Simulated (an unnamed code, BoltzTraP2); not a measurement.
# Carriers in AcClO

Wanted: the gap, valleys, effective masses and constant-relaxation-time transport of AcClO.

Program: the unnamed code. Level of theory: DFT LDA, scalar-relativistic, plane waves, PAW. Results are calculated unless marked as measured.

Most raw output is cut from this account.

The database entry behind the starting cell is an old determination (1949), so it need not match the best structure at ambient conditions.

## (1) The starting structure

It takes space group P4/nmm (No. 129, tetragonal). The conventional cell has a = 4.250 Å, b = 4.250 Å, c = 7.080 Å, α = 90.00°, β = 90.00°, γ = 90.00°. Ac has 4 O at 2.48 Å and 6 Cl at 3.26 to 3.82 Å nearest. Nearest to Cl lie 6 Ac at 3.26 to 3.82 Å and 4 O at 3.32 Å. Nearest to O lie 4 Ac at 2.48 Å. Farther neighbours and most contacts between anions are not listed.

## (2) A first look on a coarse mesh

A cheap first run: it tells metal from semiconductor and sets the mesh and the occupations of what follows.

input.yaml reads:

```yaml
crystal:
  lattice:
    - [4.25, 0.0, 0.0]
    - [0.0, 4.25, 0.0]
    - [0.0, 0.0, 7.08]
  atoms:
    - { symbol: Ac, position: [0.0, 0.5, 0.18] }
    - { symbol: Ac, position: [0.5, 0.0, 0.82] }
    - { symbol: Cl, position: [0.0, 0.5, 0.64] }
    - { symbol: Cl, position: [0.5, 0.0, 0.36] }
    - { symbol: O, position: [0.0, 0.0, 0.0] }
    - { symbol: O, position: [0.5, 0.5, 0.0] }
kpoints:
  mp_grid: { grid: [4, 4, 4] }
hamiltonian:
  xc: lda
scf:
  occupations: { method: gaussian, width: 0.05 }
output:
  forces: true
  stress: true
  eigenvalues: true
```

The run is started by

```bash
$ dft run input.yaml --threads 4 --pin off --max-ram 9216MiB --backend cpu --events-out ev --progress --plain --runs-dir out
```

The job ended after 2.9 s (4 threads of Arm Neoverse V2, shared host; peak memory 0.81 GiB).

A gap read on the k-mesh alone can miss the band edges.

This step gave:

```yaml
free_energy: -34565.3961 eV
pressure: -4.701 GPa
energy_per_atom: -5760.8993 eV
volume_per_atom: 21.31 Å³/atom
vbm_k: 0.25, 0.25, 0
cbm_k: 0, 0, 0
gap_on_the_ground_state_mesh: 4.063 eV
direct_gap_on_the_ground_state_mesh: 4.084 eV
```

Force by atom:

```csv
atom,x (eV/Å),y (eV/Å),z (eV/Å),size
Ac1,0.000,0.000,-0.545,0.545
Ac2,0.000,0.000,0.545,0.545
Cl3,0.000,0.000,-0.217,0.217
Cl4,0.000,0.000,0.217,0.217
O5,0.000,0.000,0.000,0.000
O6,0.000,0.000,0.000,0.000
```

The cell starts stretched (-4.7 GPa), and the mesh shows a gap of 4.06 eV.

## (3) The cell as tabulated

The cell keeps its given size, so that the results do not carry the functional's error in volume. The ions relax in it.

input.yaml, the sections that differ from step 2:

```yaml
kpoints:
  mp_grid: { grid: [6, 6, 4] }
scf:
  occupations: { method: gaussian, width: 0.02 }
output:
  forces: true
  stress: true
  eigenvalues: true
  populations: true
  write_density: true
  write_potential: true
  elf: true
  volumetric_format: npy
relax:
  adjacent_minimum: "off"
  f_tol: 0.001
  max_steps: 60
# crystal, hamiltonian: as in step 2
```

Elapsed: 23 s, on 4 threads; peak memory 0.9 GiB.

Step by step:

```csv
step,energy less that of the first step (eV),largest force component (eV/Å)
1,0.0000,0.5443
2,0.1285,1.6487
3,-0.0245,0.0576
4,-0.0253,0.0266
5,-0.0256,0.0007
6,-0.0256,0.0007
```

Relaxation step 2 was tried and not accepted.

Forces are held to the 16 operations that the run works with; a distortion that breaks them can't arise in this run.

The atoms that moved most (Å):

```csv
atom,dx,dy,dz,length
Cl4,0.000,0.000,0.049,0.049
Cl3,0.000,0.000,-0.049,0.049
Ac1,0.000,0.000,-0.027,0.027
Ac2,0.000,0.000,0.027,0.027
```

Final coordinates:

```xyz
6
Lattice="4.2500 0.0000 0.0000 0.0000 4.2500 0.0000 0.0000 0.0000 7.0800" Properties=species:S:1:pos:R:3 pbc="T T T"
Ac    0.0000    2.1250    1.2472
Ac    2.1250    0.0000    5.8328
Cl    0.0000    2.1250    4.4820
Cl    2.1250    0.0000    2.5980
O     0.0000    0.0000    0.0000
O     2.1250    2.1250    0.0000
```

Numbers from this step:

| Item | Value |
| --- | --- |
| free energy | -34565.4221 eV |
| pressure | -3.972 GPa |
| energy per atom | -5760.9037 eV |
| VBM k | 0.1667, 0.1667, 0 |
| gap on the ground-state mesh | 4.330 eV |
| direct gap on the ground-state mesh | 4.330 eV |

Valence density in the ac plane at fractional y = 0.000, with atoms of Ac and Cl and O within 0.2 Å of it. It is the smooth field of the valence electrons, not physical close to the nuclei.

Ten steps, logarithmic in the rise over the least value, from '_' (0 e/Å³) to '@' (22 e/Å³), each cell a mean:
```
##**==::::::------::::::++**
++==--::--==++++++--::::--==
::::::::==**%%%%##++--::::::
......::==##%%@@%%**==::....
__....::==##%%%%%%++--::..__
____..::--++**##**==--..____
______..::--======--::..____
________..::::..::....______
__________....__....________
__________....::....________
________....::::::....______
______....::------::..______
______..::========--::..____
____....--====--====::..____
____..::--==--::====--..____
____....--==========::..____
______..::--====--::....____
______....::::::::....______
....____............____....
::::....______________....::
==--::..____________....::--
**++--::..__..........::==**
##**==::....::::......--++##
```
Columns run along a (4.2 Å), rows up along c (7.1 Å). Atoms in or near the plane, at fractional coordinates: Ac at (0.50, 0.82), Cl at (0.50, 0.37), O at (0.00, 0.00).

Electrostatic potential energy in the ac plane at fractional y = 0.000, with atoms of Ac and Cl and O within 0.2 Å of it. With pseudopotentials it is smooth inside the atoms' cores, unlike the true potential.

Ten even steps from '_' (-92 eV) to '@' (15 eV), each cell a mean:
```
++**%%@@%%%%######%%@@@@##++
##%%@@@@%%++::..--**%%@@@@##
@@@@@@%%**....--__--##@@@@@@
@@@@@@%%++__**@@--..**%%@@@@
@@@@@@%%**__--##..::##%%@@@@
@@@@@@%%##--____..++##@@@@@@
@@@@@@@@%%##++==**##%%@@@@@@
@@@@@@@@@@%%%%%%%%%%@@@@@@@@
@@@@@@@@@@@@@@@@@@@@@@@@@@@@
@@@@@@@@@@@@@@@@@@@@@@@@@@@@
@@@@@@@@@@@@@@@@@@@@@@@@@@@@
@@@@@@@@@@@@%%%%%%@@@@@@@@@@
@@@@@@@@@@##**++**%%@@@@@@@@
@@@@@@@@%%**====++##@@@@@@@@
@@@@@@@@%%++======**@@@@@@@@
@@@@@@@@%%**++==++##@@@@@@@@
@@@@@@@@@@%%######@@@@@@@@@@
@@@@@@@@@@@@@@@@@@@@@@@@@@@@
@@@@@@@@@@@@@@@@@@@@@@@@@@@@
@@@@@@@@@@@@@@@@@@@@@@@@@@@@
%%@@@@@@@@@@@@@@@@@@@@@@@@%%
++**@@@@@@@@@@@@@@@@@@@@%%**
==++%%@@@@@@@@@@@@@@@@@@##++
```
Columns run along a (4.2 Å; values clipped at the 3rd and 97th percentile), rows up along c (7.1 Å). Atoms in or near the plane, at fractional coordinates: Ac at (0.50, 0.82), Cl at (0.50, 0.37), O at (0.00, 0.00).

ELF in the ac plane at fractional y = 0.000, with atoms of Ac and Cl and O within 0.2 Å of it. It is the smooth field of the valence electrons, not physical close to the nuclei.

Values, 23 rows by 14 columns, each cell a mean:
```
0.57 0.75 0.75 0.37 0.24 0.53 0.70 0.73 0.66 0.41 0.23 0.52 0.79 0.69
0.80 0.79 0.56 0.27 0.44 0.65 0.64 0.61 0.65 0.61 0.34 0.32 0.69 0.80
0.71 0.58 0.27 0.32 0.62 0.53 0.22 0.12 0.32 0.62 0.53 0.24 0.38 0.64
0.38 0.25 0.16 0.45 0.66 0.37 0.04 0.00 0.10 0.54 0.62 0.32 0.16 0.30
0.10 0.08 0.17 0.53 0.69 0.43 0.08 0.02 0.17 0.58 0.67 0.40 0.10 0.08
0.03 0.03 0.14 0.50 0.71 0.63 0.45 0.36 0.51 0.69 0.67 0.36 0.07 0.03
0.02 0.02 0.08 0.34 0.63 0.70 0.68 0.67 0.69 0.69 0.55 0.22 0.04 0.02
0.02 0.02 0.03 0.11 0.29 0.47 0.55 0.56 0.53 0.41 0.22 0.06 0.02 0.02
0.02 0.02 0.02 0.03 0.07 0.14 0.19 0.20 0.17 0.11 0.06 0.02 0.02 0.02
0.01 0.01 0.02 0.04 0.10 0.18 0.24 0.25 0.22 0.15 0.08 0.03 0.02 0.01
0.01 0.02 0.05 0.18 0.40 0.60 0.69 0.71 0.67 0.53 0.32 0.11 0.03 0.01
0.01 0.03 0.15 0.44 0.71 0.83 0.87 0.88 0.86 0.80 0.63 0.32 0.08 0.02
0.02 0.06 0.31 0.64 0.82 0.86 0.83 0.81 0.85 0.85 0.77 0.54 0.19 0.04
0.02 0.10 0.44 0.74 0.85 0.82 0.63 0.48 0.71 0.86 0.82 0.66 0.28 0.05
0.02 0.11 0.46 0.76 0.86 0.81 0.52 0.32 0.64 0.86 0.84 0.68 0.30 0.06
0.02 0.08 0.37 0.71 0.85 0.85 0.74 0.65 0.78 0.87 0.82 0.61 0.22 0.05
0.02 0.04 0.17 0.50 0.76 0.85 0.85 0.85 0.85 0.83 0.69 0.37 0.10 0.03
0.06 0.05 0.07 0.21 0.50 0.72 0.79 0.80 0.77 0.66 0.39 0.14 0.06 0.06
0.26 0.20 0.10 0.07 0.15 0.35 0.49 0.54 0.46 0.27 0.11 0.07 0.14 0.23
0.62 0.55 0.36 0.15 0.06 0.08 0.13 0.15 0.11 0.07 0.08 0.22 0.45 0.59
0.81 0.78 0.66 0.39 0.12 0.04 0.03 0.03 0.03 0.05 0.20 0.50 0.72 0.80
0.67 0.78 0.78 0.54 0.18 0.06 0.07 0.08 0.06 0.07 0.29 0.66 0.80 0.74
0.35 0.67 0.80 0.52 0.16 0.18 0.34 0.41 0.29 0.13 0.26 0.67 0.79 0.57
```
Columns run along a (4.2 Å), rows up along c (7.1 Å). Atoms in or near the plane, at fractional coordinates: Ac at (0.50, 0.82), Cl at (0.50, 0.37), O at (0.00, 0.00).

## (4) Bands over the whole zone

A mesh of 10×10×6 points at fixed density shows where the extrema lie and feeds the interpolation.

input.yaml reads:

```yaml
crystal:
  lattice:
    - [4.25, 0.0, 0.0]
    - [0.0, 4.25, 0.0]
    - [0.0, 0.0, 7.08]
  atoms:
    - { symbol: Ac, position: [0.0, 0.5, 0.1761645529] }
    - { symbol: Ac, position: [0.5, 0.0, 0.8238354471] }
    - { symbol: Cl, position: [0.0, 0.5, 0.6330510233] }
    - { symbol: Cl, position: [0.5, 0.0, 0.3669489767] }
    - { symbol: O, position: [0.0, 0.0, 0.0] }
    - { symbol: O, position: [0.5, 0.5, 0.0] }
kpoints:
  mp_grid: { grid: [6, 6, 4] }
  band_path:
    path:
      - [[0.0, 0.0, 0.0], [0.0, 0.5, 0.0], [0.5, 0.5, 0.0], [0.0, 0.0, 0.0], [0.0, 0.0, 0.5], [0.0, 0.5, 0.5], [0.5, 0.5, 0.5], [0.0, 0.0, 0.5]]
      - [[0.0, 0.5, 0.0], [0.0, 0.5, 0.5]]
      - [[0.5, 0.5, 0.0], [0.5, 0.5, 0.5]]
    npoints: 8
hamiltonian:
  xc: lda
scf:
  occupations: { method: gaussian, width: 0.01 }
  n_extra_bands: 12
output:
  eigenvalues: true
  boltztrap: { nscf_kmesh: [10, 10, 6] }
checkpoint:
  read: start.run
  write: ck
  compress: false
  write_wavefunctions: false
  write_every: 100000
```

The job ended after 15 s (4 threads; peak memory 0.96 GiB).

The electronic bands at the labelled points (eV, zero at the Fermi level of the run; v1 is the highest filled band, c1 the lowest empty one):

```csv
point,v4,v3,v2,v1,c1,c2,c3,c4
Γ,-3.24,-2.57,-2.17,-2.17,2.17,2.64,3.51,3.85
halfway,-3.29,-2.77,-2.52,-2.50,3.15,3.68,3.70,4.05
X,-3.20,-3.20,-2.61,-2.61,3.43,3.43,3.85,3.85
halfway,-2.77,-2.77,-2.47,-2.47,3.63,3.63,4.01,4.01
M,-2.87,-2.87,-2.32,-2.32,3.77,3.77,4.57,4.57
halfway,-3.07,-3.01,-2.73,-2.16,3.67,3.81,3.96,4.01
Γ,-3.24,-2.57,-2.17,-2.17,2.17,2.64,3.51,3.85
halfway,-3.16,-2.81,-2.22,-2.22,2.41,3.03,3.81,3.90
Z,-3.06,-3.06,-2.29,-2.29,3.00,3.09,3.70,3.96
halfway,-3.38,-2.53,-2.47,-2.16,3.35,3.63,4.11,4.21
R,-2.80,-2.80,-2.64,-2.64,3.49,3.49,4.60,4.60
halfway,-2.75,-2.75,-2.43,-2.43,3.97,3.97,4.64,4.64
A,-2.66,-2.66,-2.34,-2.34,4.34,4.34,4.49,4.49
halfway,-2.92,-2.59,-2.41,-2.18,3.91,4.03,4.27,4.35
Z,-3.06,-3.06,-2.29,-2.29,3.00,3.09,3.70,3.96
jump to X,-3.20,-3.20,-2.61,-2.61,3.43,3.43,3.85,3.85
halfway,-2.96,-2.96,-2.62,-2.62,3.46,3.46,4.29,4.29
R,-2.80,-2.80,-2.64,-2.64,3.49,3.49,4.60,4.60
jump to M,-2.87,-2.87,-2.32,-2.32,3.77,3.77,4.57,4.57
halfway,-2.87,-2.87,-2.33,-2.33,4.06,4.06,4.44,4.44
A,-2.66,-2.66,-2.34,-2.34,4.34,4.34,4.49,4.49
```

On this path the gap is nearly direct (within 0.01 eV), 4.32 eV, with the valence top between Z and R and the conduction bottom at Γ.

## (5) Search between mesh points

An extremum need not lie on a mesh point. Small steps around each candidate give slope and curvature, and a Newton step moves towards the true extremum.

input.yaml, the sections that differ from step 4:

```yaml
kpoints:
  mp_grid: { grid: [6, 6, 4] }
output:
  eigenvalues: true
  eigenstates:
    kpoints:
      - [0.0, 0.2, -0.5]
      - [0.05, 0.2, -0.5]
      - [0.0, 0.25, -0.5]
      - [0.0, 0.2, -0.416705882]
      - [0.035355339, 0.235355339, -0.5]
      - [0.035355339, 0.164644661, -0.5]
      - [0.035355339, 0.2, -0.441102165]
      - [0.035355339, 0.2, -0.558897835]
      [... 30 more points cut here ...]
# crystal, hamiltonian, scf, checkpoint: as in step 4
```

The job ended after 6.7 s (4 threads; peak memory 0.86 GiB; 26 s of CPU time).

## (6) Search between mesh points

input.yaml, the sections that differ from step 5:

```yaml
output:
  eigenvalues: true
  eigenstates:
    kpoints:
      - [0.0, 0.22162873, -0.5]
      - [0.016666667, 0.22162873, -0.5]
      - [0.0, 0.238295397, -0.5]
      - [0.0, 0.22162873, -0.472235294]
      - [0.011785113, 0.233413843, -0.5]
      - [0.011785113, 0.209843617, -0.5]
      - [0.011785113, 0.22162873, -0.480367388]
      - [0.011785113, 0.22162873, -0.519632612]
      [... 30 more points cut here ...]
# crystal, kpoints, hamiltonian, scf, checkpoint: as in step 5
```

The job ended after 6.6 s (4 threads; peak memory 0.86 GiB).

## (7) Effective masses

Central differences along 13 directions give the curvature at each extremum. Two step lengths are used, which the caption names.

input.yaml, the sections that differ from step 6:

```yaml
output:
  eigenvalues: true
  eigenstates:
    kpoints:
      - [0.0, 0.0, 0.0]
      - [0.005411268, 0.0, 0.0]
      - [0.0, 0.005411268, 0.0]
      - [0.0, 0.0, 0.009014536]
      - [0.003826344, 0.003826344, 0.0]
      - [0.003826344, -0.003826344, 0.0]
      - [0.003826344, 0.0, 0.00637424]
      - [0.003826344, 0.0, -0.00637424]
      [... 151 more points cut here ...]
# crystal, kpoints, hamiltonian, scf, checkpoint: as in step 6
```

The job ended after 18 s (4 threads; peak memory 1.2 GiB).

Numbers from this step:

| Quantity | Value |
| --- | --- |
| gap | 4.315 eV |
| least direct gap at the extrema | 4.330 eV |

Principal masses from central differences at 0.008 and 0.03 1/Å; none where several bands meet, where no mass tensor could be fitted or where the gap at the point is too small for a parabola. Band extrema:

```csv
band,point,k1,k2,k3,valleys in the zone,degeneracy,E - E_VBM (eV),direct gap there (eV),m1 (m_e),m2 (m_e),m3 (m_e),DOS mass of one valley (m_e),conductivity mass (m_e),non-parabolicity (1/eV)
conduction,Γ,0,0,0,1,1,4.315,4.33,0.455,0.455,0.756,0.539,0.525,-
valence,"(0,0.22,-0.5)",0,0.2224,-0.5,4,1,0,5.5,1.1,1.75,2.82,1.76,1.64,-
valence,Γ-M 0.48,0.2413,0.2413,0,4,1,-0.0113,5.846,0.61,10.1,13,4.3,1.65,-
```

Cartesian directions of the cell. Directional masses, by row:

```csv
band,point,branch from the edge,offset from the edge (eV),m along 100 (m_e),m along 010 (m_e),m along 001 (m_e),m along 110 (m_e),m along 101 (m_e),m along 011 (m_e),m along 111 (m_e)
conduction,Γ,1,0,0.455,0.455,0.756,0.455,0.568,0.568,0.525
valence,"(0,0.22,-0.5)",1,0,2.82,1.1,1.75,1.59,2.16,1.36,1.64
valence,Γ-M 0.48,1,0,1.15,1.15,12.7,10.1,2.11,2.11,10.8
```

The refined gap is 4.315 eV, 15 meV under the value on the ground-state mesh, which misses an extremum. Spin–orbit coupling is left out, and with these heavy atoms it can move the edges and change the masses.

(Part 1 of 2 ends here.)

[Launcher and loader lines and one remark on files are left out of these logs.]

[Logs are printed without paths, hosts, clocks, repeated set-up lines and the standing remarks that a program may print on its own settings, such as how far it seeks lower states.]

[Hosts, paths, dates, database ids (printed as entryN), source tags and the programs' standing remarks are cut or masked in the printed files.]
